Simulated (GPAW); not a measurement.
## O K-edge XANES of IrO3 (Pm-3m)

What does one-electron theory with a core hole give for the O K edge of IrO3 (Pm-3m)?

Main program and level: GPAW 26.7.0; X-ray absorption from dipole matrix elements to empty bands, plane-wave PAW LDA, without spin-orbit coupling.

**1. Set-up**

Symmetry: Pm-3m, No. 221, cubic system. The conventional cell has a = 3.791 Å, b = 3.791 Å, c = 3.791 Å, α = 90.00°, β = 90.00°, γ = 90.00°. Nearest to Ir lie 6 O at 1.90 Å. O has 2 Ir at 1.90 Å nearest. Farther neighbours and most contacts between anions are not listed.

As a file:

```cif
data_structure
_symmetry_space_group_name_H-M 'Pm-3m'
_symmetry_Int_Tables_number 221
_cell_length_a 3.7909
_cell_length_b 3.7909
_cell_length_c 3.7909
_cell_angle_alpha 90.000
_cell_angle_beta 90.000
_cell_angle_gamma 90.000
_cell_volume 54.48
loop_
_atom_site_label
_atom_site_type_symbol
_atom_site_symmetry_multiplicity
_atom_site_Wyckoff_symbol
_atom_site_fract_x
_atom_site_fract_y
_atom_site_fract_z
_atom_site_occupancy
Ir1 Ir 1 b 0.50000 0.50000 0.50000 1
O1 O 3 c 0.50000 0.00000 0.50000 1
```

**2. The field without a hole**

A plain self-consistent run shows whether there is a gap, which decides the set-up of the core-hole run.

Contents of scf.py:

```python
import numpy as np
from ase import Atoms
from ase.parallel import parprint, paropen
from gpaw import GPAW, PW, FermiDirac, Mixer, MixerDif, setup_paths
from gpaw.test import gen
setup_paths.insert(0, '.')
gen('O', name='nch1s', xcname='LDA', corehole=(1, 0, 0), write_xml=True)
from gpaw.mpi import world
world.barrier()

atoms = Atoms('IrO3',
    cell=[[3.790923, 0, 0],
     [0, 3.790923, 0],
     [0, 0, 3.790923]],
    scaled_positions=[[0.5, 0.5, 0.5],
     [0.5, 0, 0.5],
     [0, 0.5, 0.5],
     [0.5, 0.5, 0]],
    pbc=True)
atoms.calc = calc = GPAW(legacy_gpaw=True, mode=PW(500), xc='LDA', setups={1: 'nch1s'},
    kpts={'size': (7, 7, 7), 'gamma': True}, occupations=FermiDirac(0.05),
    charge=0, mixer=Mixer(0.1, 5, 50), maxiter=150,
    convergence={'density': 0.0001}, txt='scf.txt')
energy = atoms.get_potential_energy() + calc.get_reference_energy()
ef = calc.get_fermi_level()
out = dict(energy=energy, fermi=ef, forces=atoms.get_forces().tolist())
parprint(f'all-electron energy {energy:.4f} eV, Fermi level {ef:.4f} eV')
ev = np.array([[calc.get_eigenvalues(k, s) for k in range(len(calc.get_ibz_k_points()))] for s in range(calc.get_number_of_spins())])
out['homo'], out['lumo'], out['counts'] = ev[ev < ef].max(), ev[ev > ef].min(), sorted(set((ev < ef).sum((0, 2)).tolist()))
out['filled'] = (ev[:, 0] < ef).sum(1).tolist()
import json
with paropen('out.json', 'w') as f:
    json.dump(out, f)
```

Launch:

```console
> OMP_NUM_THREADS=1 mpirun -n 4 gpaw python scf.py
```

Numbers of over 12 decimals in the logs are rounded to 6 here.

The program printed:

```text
Input parameters:
  convergence: {density: 0.0001}
  kpts: {gamma: True,
         size: (7, 7, 7)}
  maxiter: 150
  mixer: {backend: pulay,
          beta: 0.1,
          method: separate,
          nmaxold: 5,
          weight: 50}
  mode: {ecut: 500.0,
         name: pw}
  occupations: {fixmagmom: False,
                name: fermi-dirac,
                width: 0.05}
  setups: {1: nch1s}

Initialize ...

[... PAW data sets ...]

Reference energy: -490295.962167  # eV

Spin-paired calculation

[... convergence settings ...]
Symmetries present (total): 16
  [... symmetry matrices ...]

343 k-points: 7 x 7 x 7 Monkhorst-Pack grid
40 k-points in the irreducible part of the Brillouin zone
       k-points in crystal coordinates                weights
   0:     0.00000000    0.00000000    0.00000000          1/343
   1:     0.00000000    0.14285714    0.00000000          2/343
   2:     0.00000000    0.28571429    0.00000000          2/343
   3:     0.00000000    0.42857143    0.00000000          2/343
   4:     0.14285714    0.00000000    0.00000000          4/343
   5:     0.14285714    0.00000000    0.14285714          4/343
   6:     0.14285714    0.14285714    0.00000000          8/343
   7:     0.14285714    0.14285714    0.14285714          8/343
   8:     0.14285714    0.28571429    0.00000000          8/343
   9:     0.14285714    0.28571429    0.14285714          8/343
          ...
  39:     0.42857143    0.42857143    0.42857143          8/343

Wave functions: Plane wave expansion
  Cutoff energy: 500.000 eV
  Number of coefficients (min, max): 1357, 1398
  Pulay-stress correction: 0.000000 eV/Ang^3 (de/decut=0.000000)
  Using FFTW library
  Wavefunction extrapolation:
    Improved wavefunction reuse through dual PAW basis

Occupation numbers: Fermi-Dirac:
  width: 0.0500  # eV

Eigensolver
   Davidson(niter=2)

Densities:
  Coarse grid: 20*20*20 grid
  Fine grid: 40*40*40 grid
  Total Charge: 0.000000

Density mixing:
  Method: separate
  Backend: pulay
  Linear mixing parameter: 0.1
  old densities: 5
  Width of damping distribution: 1.1
  Damping of long wavelength oscillations: 50

[... Hamiltonian set-up ...]
Number of atoms: 4
Number of atomic orbitals: 24
Number of bands in calculation: 24
Number of valence electrons: 33
Bands to converge: occupied

... initialized

Initializing position-dependent things.

Density initialized from atomic densities
Creating initial wave functions:
  24 bands from LCAO basis set

Positions:
   0 Ir     1.895461    1.895461    1.895461    ( 0.0000,  0.0000,  0.0000)
   1 O      1.895461    0.000000    1.895461    ( 0.0000,  0.0000,  0.0000)
   2 O      0.000000    1.895461    1.895461    ( 0.0000,  0.0000,  0.0000)
   3 O      1.895461    1.895461    0.000000    ( 0.0000,  0.0000,  0.0000)

Unit cell:
           periodic     x           y           z      points  spacing
  1. axis:    yes    3.790923    0.000000    0.000000    20     0.1895
  2. axis:    yes    0.000000    3.790923    0.000000    20     0.1895
  3. axis:    yes    0.000000    0.000000    3.790923    20     0.1895

  Lengths:   3.790923   3.790923   3.790923
  Angles:   90.000000  90.000000  90.000000

Effective grid spacing dv^(1/3) = 0.1895

iter:   1   -34.545904
iter:   2   -31.102248   -1.14  -0.98
iter:   3   -29.334541   -0.90  -1.15
iter:   4   -29.314628   -2.76  -1.59
iter:   5   -29.331820   -2.26  -1.57
iter:   6   -29.258576   -2.64  -2.04
iter:   7   -29.258549   -3.87  -2.99
iter:   8   -29.258917c  -4.46  -3.05
iter:   9   -29.258600c  -4.38  -3.09
iter:  10   -29.258795c  -5.06  -3.39
iter:  11   -29.258533c  -4.74  -3.21
iter:  12   -29.258539c  -6.28  -3.84
iter:  13   -29.258540c  -7.33  -4.57c
iter:  14   -29.258539c  -7.43c -4.67c

Converged after 14 iterations.

Dipole moment: (-0.000000, -0.000000, -0.000000) |e|*Ang

Energy contributions relative to reference atoms: (reference = -490295.962167)

Kinetic:         -8.994566
Potential:       +6.688687
External:        +0.000000
XC:             -26.489902
Entropy (-ST):   -0.015397
Local:           -0.455059
SIC:             +0.000000
--------------------------
Free energy:    -29.266237
Extrapolated:   -29.258539

Showing only first 2 kpts
 Kpt  Band  Eigenvalues  Occupancy
  0    14      1.14756    2.00000
  0    15      1.21069    2.00000
  0    16      1.21069    2.00000
  0    17      1.21069    2.00000

  1    14      1.17497    2.00000
  1    15      1.17497    2.00000
  1    16      1.89285    2.00000
  1    17      1.89285    2.00000

Fermi level: 3.46479

No gap
No difference between direct/indirect transitions

Forces in eV/Ang:
  0 Ir    0.00000    0.00000    0.00000
  1 O    -0.00000    0.00000   -0.00000
  2 O     0.00000    0.00000   -0.00000
  3 O    -0.00000    0.00000    0.00000
Scalar-relativistic atomic LDA calculation for O (Oxygen, Z=8)
Core hole in 1s state (1s occupation: 2.0)
300 radial gridpoints.
|------------------------------------------------|
|------------------------------------------------|
[... the atom generator's iteration count ...]

Energy contributions:
-------------------------
Kinetic:      +74.266897
XC:            -7.772280
Potential:   -141.018865
-------------------------
Total:        -74.524248

state      eigenvalue         ekin         rmax
-----------------------------------------------
1s^2.0 :   -18.772897    28.821965        0.130
2s^2.0 :    -0.872866     3.204810        0.874
2p^4.0 :    -0.337925     2.553337        0.813
-----------------------------------------------
(units: Bohr and Hartree)

Generating PAW setup
Kinetic energy of the core from tauc = 57.689706
Cutoffs:
rc(s)=1.300
rc(p)=1.130
rc(d)=1.170
rc(vbar)=1.300
rc(comp)=1.260
rc(nct)=1.300

Kinetic energy of the core states: 57.643930
Charge: 0.0
Core electrons: 2.0
Valence electrons: 6.0
Pseudo-core charge: 0.000776
Shape function alpha=6.299
Pseudo-electron charge 5.666261
state    eigenvalue         norm
--------------------------------
2s(2) :    -0.872866     1.079797
*s    :     0.127134
2p(4) :    -0.337925     0.876472
*p    :     0.662075
*d    :     0.000000
--------------------------------

Diagonalizing with gridspacing h=0.050

state   all-electron     PAW
-------------------------------
2s:      -0.872866    -0.873954
2p:      -0.337925    -0.341740
*d:                    0.050276
*f:                    0.077289
-------------------------------
all-electron energy -490325.2207 eV, Fermi level 3.4648 eV
```

It took 7.8 s on 4 MPI ranks of Intel Xeon Platinum 8559C (Emerald Rapids), shared host; peak memory 0.19 GiB; 30 s of CPU time.

The mesh shows no gap, so the system is treated as a metal and the core electron is put at the Fermi level (neutral cell).

**3. Spectrum without a core hole, O atom 2**

Without a hole the spectrum is the empty density of states of the right symmetry on the absorber, weighted by matrix elements. It needs only the small cell and serves as the baseline. The data set with a hole of occupation 0 only carries the core orbital.

The absorber has 2 Ir at 1.90 Å (linear, site symmetry 4/mmm).

Contents of xas.py:

```python
import numpy as np
from ase import Atoms
from ase.parallel import parprint, paropen
from gpaw import GPAW, PW, FermiDirac, Mixer, MixerDif, setup_paths
from gpaw.test import gen
setup_paths.insert(0, '.')
gen('O', name='nch1s', xcname='LDA', corehole=(1, 0, 0), write_xml=True)
from gpaw.mpi import world
world.barrier()

atoms = Atoms('IrO3',
    cell=[[3.790923, 0, 0],
     [0, 3.790923, 0],
     [0, 0, 3.790923]],
    scaled_positions=[[0.5, 0.5, 0.5],
     [0.5, 0, 0.5],
     [0, 0.5, 0.5],
     [0.5, 0.5, 0]],
    pbc=True)
atoms.calc = calc = GPAW(legacy_gpaw=True, mode=PW(500), xc='LDA', setups={1: 'nch1s'},
    kpts={'size': (9, 9, 9), 'gamma': True}, occupations=FermiDirac(0.1),
    charge=0, mixer=Mixer(0.1, 5, 50), maxiter=150,
    convergence={'density': 0.0001}, txt='scf.txt')
energy = atoms.get_potential_energy() + calc.get_reference_energy()
ef = calc.get_fermi_level()
out = dict(energy=energy, fermi=ef, forces=atoms.get_forces().tolist())
parprint(f'all-electron energy {energy:.4f} eV, Fermi level {ef:.4f} eV')
ev = np.array([[calc.get_eigenvalues(k, s) for k in range(len(calc.get_ibz_k_points()))] for s in range(calc.get_number_of_spins())])
out['homo'], out['lumo'], out['counts'] = ev[ev < ef].max(), ev[ev > ef].min(), sorted(set((ev < ef).sum((0, 2)).tolist()))
out['filled'] = (ev[:, 0] < ef).sum(1).tolist()

from ase.units import Ha
from gpaw.xas import dipole_matrix_elements
nb = int(calc.get_number_of_electrons() / 2) + 41
top = nb
nscf = calc.fixed_density(kpts={'size': (7, 7, 7), 'gamma': True},
    convergence={'eigenstates': 1.0}, txt='nscf.txt')
nscf.diagonalize_full_hamiltonian(nbands=nb)
cell = atoms.cell.array
ops = [cell.T @ U.T @ np.linalg.inv(cell.T) for U in nscf.wfs.kd.symmetry.op_scc]
E = np.arange(-25, 34, 0.1)
fwhm = np.interp(E, [4, 25], [0.9, 3.5])
Y, X, zero, highest = 0, 0, 1e9, 1e9
for spin in range(nscf.get_number_of_spins()):
    wfs = nscf.wfs
    A = dipole_matrix_elements(wfs.setups[1])
    eps = np.zeros((wfs.kd.nibzkpts, nb))
    d = np.zeros((3, A.shape[1], wfs.kd.nibzkpts, nb), complex)
    for kpt in wfs.kpt_u:
        if kpt.s == spin and 1 in kpt.P_ani:
            eps[kpt.k] = kpt.eps_n * Ha
            d[:, :, kpt.k] = (kpt.weight * wfs.nspins / 2) ** 0.5 * np.inner(A, kpt.P_ani[1])
    world.sum(eps)
    world.sum(d)
    T = np.einsum('amkn,bmkn->abkn', d, d.conj()).real
    T = sum(np.einsum('ai,ijkn,bj->abkn', R, T, R) for R in ops) / len(ops)
    empty = eps > ef
    zero, highest = min(zero, eps[empty].min()), min(highest, eps[:, top - 1].min())
    lines = [(eps, T, empty)] if spin == 0 else lines + [(eps, T, empty)]
for eps, T, empty in lines:
    f = np.einsum('aakn->akn', T).reshape(3, -1)
    x = eps.ravel() - zero
    w = np.interp(x, E, fwhm) / 2.35482
    g = np.exp(-0.5 * ((E[:, None] - x) / w) ** 2) / (w * (2 * np.pi) ** 0.5)
    Y = Y + (f * empty.ravel()) @ g.T
    X = X + (f * ~empty.ravel()) @ g.T
out.update(E=E.round(2).tolist(), xas=Y.tolist(), xes=X.tolist(), zero=zero, valid=highest - zero, nk=len(eps), nb=nb)
for i in range(0, len(E), 10):
    parprint(f'{E[i]:7.2f}', *(f'{v:10.3e}' for v in Y[:, i]))
import json
with paropen('out.json', 'w') as f:
    json.dump(out, f)
```

Launch:

```console
> OMP_NUM_THREADS=1 mpirun -n 4 gpaw python xas.py
```

The program printed:

```text
Input parameters:
  convergence: {density: 0.0001}
  kpts: {gamma: True,
         size: (9, 9, 9)}
  maxiter: 150
  mixer: {backend: pulay,
          beta: 0.1,
          method: separate,
          nmaxold: 5,
          weight: 50}
  mode: {ecut: 500.0,
         name: pw}
  occupations: {fixmagmom: False,
                name: fermi-dirac,
                width: 0.1}
  setups: {1: nch1s}

Initialize ...

[...]
*p    :     0.662075
*d    :     0.000000
--------------------------------

Diagonalizing with gridspacing h=0.050

state   all-electron     PAW
-------------------------------
2s:      -0.872866    -0.873954
2p:      -0.337925    -0.341740
*d:                    0.050276
*f:                    0.077289
-------------------------------
all-electron energy -490325.1657 eV, Fermi level 3.4848 eV
[...]
32.00  3.045e-05  2.939e-05  3.045e-05
  33.00  4.563e-05  3.130e-05  4.563e-05
[key lines of the parts left out:]
Converged after 15 iterations.
Dipole moment: (-0.000000, -0.000000, -0.000000) |e|*Ang
Free energy:    -29.258557
Fermi level: 3.48478
```

Run time: 51 s. Hardware: 4 MPI ranks; peak memory 0.46 GiB; 3.4 min of CPU time.

The O K spectrum, O atom 2, no core hole (energy from the lowest empty level; intensity scaled to a mean of 1 over the first 20 eV):

```tsv
E (eV)	intensity
-2.0	0.00
-1.0	0.01
0.0	2.82
1.0	1.77
2.0	0.49
3.0	0.61
4.0	0.50
5.0	0.94
6.0	0.93
7.0	0.84
8.0	0.54
9.0	0.52
10.0	0.49
11.0	0.90
12.0	1.06
13.0	1.49
14.0	1.82
15.0	1.62
16.0	1.29
17.0	0.84
18.0	0.49
19.0	0.40
20.0	0.47
21.0	0.56
22.0	0.63
23.0	0.75
24.0	0.88
25.0	0.88
26.0	0.71
27.0	0.48
28.0	0.31
29.0	0.23
30.0	0.22
31.0	0.26
32.0	0.34
```

Main maxima below 24 eV (height): 0.4 eV (4.42), 2.8 eV (0.64), 5.7 eV (0.98) and 14.0 eV (1.82). A K edge sees empty p states; the first features are O p mixed into the empty d states of the Ir neighbours, and the broad ones above probably into the cations' higher empty bands.

The same matrix elements for filled bands give the O K emission of O atom 2 (ground-state approximation; energy from the lowest empty level, largest value 1):

```tsv
E (eV)	emission
-24.00	0.00
-23.25	0.00
-22.50	0.00
-21.75	0.00
-21.00	0.00
-20.25	0.00
-19.50	0.00
-18.75	0.00
-18.00	0.00
-17.25	0.00
-16.50	0.00
-15.75	0.00
-15.00	0.00
-14.25	0.00
-13.50	0.00
-12.75	0.00
-12.00	0.00
-11.25	0.00
-10.50	0.01
-9.75	0.18
-9.00	0.16
-8.25	0.24
-7.50	0.25
-6.75	0.34
-6.00	0.56
-5.25	0.32
-4.50	0.21
-3.75	0.13
-3.00	0.61
-2.25	0.99
-1.50	0.85
-0.75	0.41
0.00	0.21
0.75	0.01
1.50	0.00
2.25	0.00
3.00	0.00
```

Emission maxima: -9.4 eV (0.24), -6.0 eV (0.56) and -2.4 eV (1.00).

**4. Reference energy of the supercell**

The photon energy needs a difference of total energies, so the cell and mesh of the coming hole run are first run without a hole.

scf.py, as its differences from that of step 2:

```diff
@@ -10,13 +10,25 @@
 
-atoms = Atoms('IrO3',
-    cell=[[3.790923, 0, 0],
-     [0, 3.790923, 0],
-     [0, 0, 3.790923]],
-    scaled_positions=[[0.5, 0.5, 0.5],
-     [0.5, 0, 0.5],
-     [0, 0.5, 0.5],
-     [0.5, 0.5, 0]],
+atoms = Atoms('Ir4O12',
+    cell=[[3.790923, 3.790923, 3.790923],
+     [-3.790923, 3.790923, -3.790923],
+     [-3.790923, 3.790923, 3.790923]],
+    scaled_positions=[[0.5, 0, 0],
+     [0, 0.5, 0],
+     [0.5, 0.5, 0.5],
+     [0, 0, 0.5],
+     [0.25, 0.75, 0],
+     [0.75, 0.25, 0],
+     [0.25, 0.25, 0.5],
+     [0.75, 0.75, 0.5],
+     [0.25, 0, 0.25],
+     [0.75, 0.5, 0.25],
+     [0.25, 0.5, 0.75],
+     [0.75, 0, 0.75],
+     [0.5, 0.25, 0.75],
+     [0, 0.75, 0.75],
+     [0.5, 0.75, 0.25],
+     [0, 0.25, 0.25]],
     pbc=True)
-atoms.calc = calc = GPAW(legacy_gpaw=True, mode=PW(500), xc='LDA', setups={1: 'nch1s'},
-    kpts={'size': (7, 7, 7), 'gamma': True}, occupations=FermiDirac(0.05),
+atoms.calc = calc = GPAW(legacy_gpaw=True, mode=PW(500), xc='LDA', setups={4: 'nch1s'},
+    kpts={'size': (4, 4, 4), 'gamma': True}, occupations=FermiDirac(0.1),
     charge=0, mixer=Mixer(0.1, 5, 50), maxiter=150,
```

Launch:

```console
> OMP_NUM_THREADS=1 mpirun -n 4 gpaw python scf.py
```

The program printed:

```text
Input parameters:
  convergence: {density: 0.0001}
  kpts: {gamma: True,
         size: (4, 4, 4)}
  maxiter: 150
  mixer: {backend: pulay,
          beta: 0.1,
          method: separate,
          nmaxold: 5,
          weight: 50}
  mode: {ecut: 500.0,
         name: pw}
  occupations: {fixmagmom: False,
                name: fermi-dirac,
                width: 0.1}
  setups: {4: nch1s}

Initialize ...

[...]
2s(2) :    -0.872866     1.079797
*s    :     0.127134
2p(4) :    -0.337925     0.876472
*p    :     0.662075
*d    :     0.000000
--------------------------------

Diagonalizing with gridspacing h=0.050

state   all-electron     PAW
-------------------------------
2s:      -0.872866    -0.873954
2p:      -0.337925    -0.341740
*d:                    0.050276
*f:                    0.077289
-------------------------------
all-electron energy -1961300.6388 eV, Fermi level 3.5461 eV
[key lines of the parts left out:]
Converged after 16 iterations.
Dipole moment: (0.000000, 0.000000, 0.000000) |e|*Ang
Free energy:   -117.038882
Fermi level: 3.54608
```

Elapsed: 58 s, on 4 MPI ranks; peak memory 0.36 GiB.

Reference energy: -1961300.639 eV with the cores included.

[end of part 1 of 2]

[Banner, clock and machine lines of the logs are left out without a mark of their own.]

[Logs are printed without paths, hosts, clocks, repeated set-up lines and the standing remarks that a program may print on its own settings, such as how far it seeks lower states.]

[Hosts, paths, dates, database ids (printed as entryN), source tags and the programs' standing remarks are cut or masked in the printed files.]

[Lists of maxima count a maximum above −3 eV only where it reaches 4 % of the highest in the window and stands out from its surroundings by 2 % of it (1.5 % where it reaches 55 %); shoulders and weaker maxima are passed over, and of the rest the first, up to two pre-edge ones and the few strongest are named.]
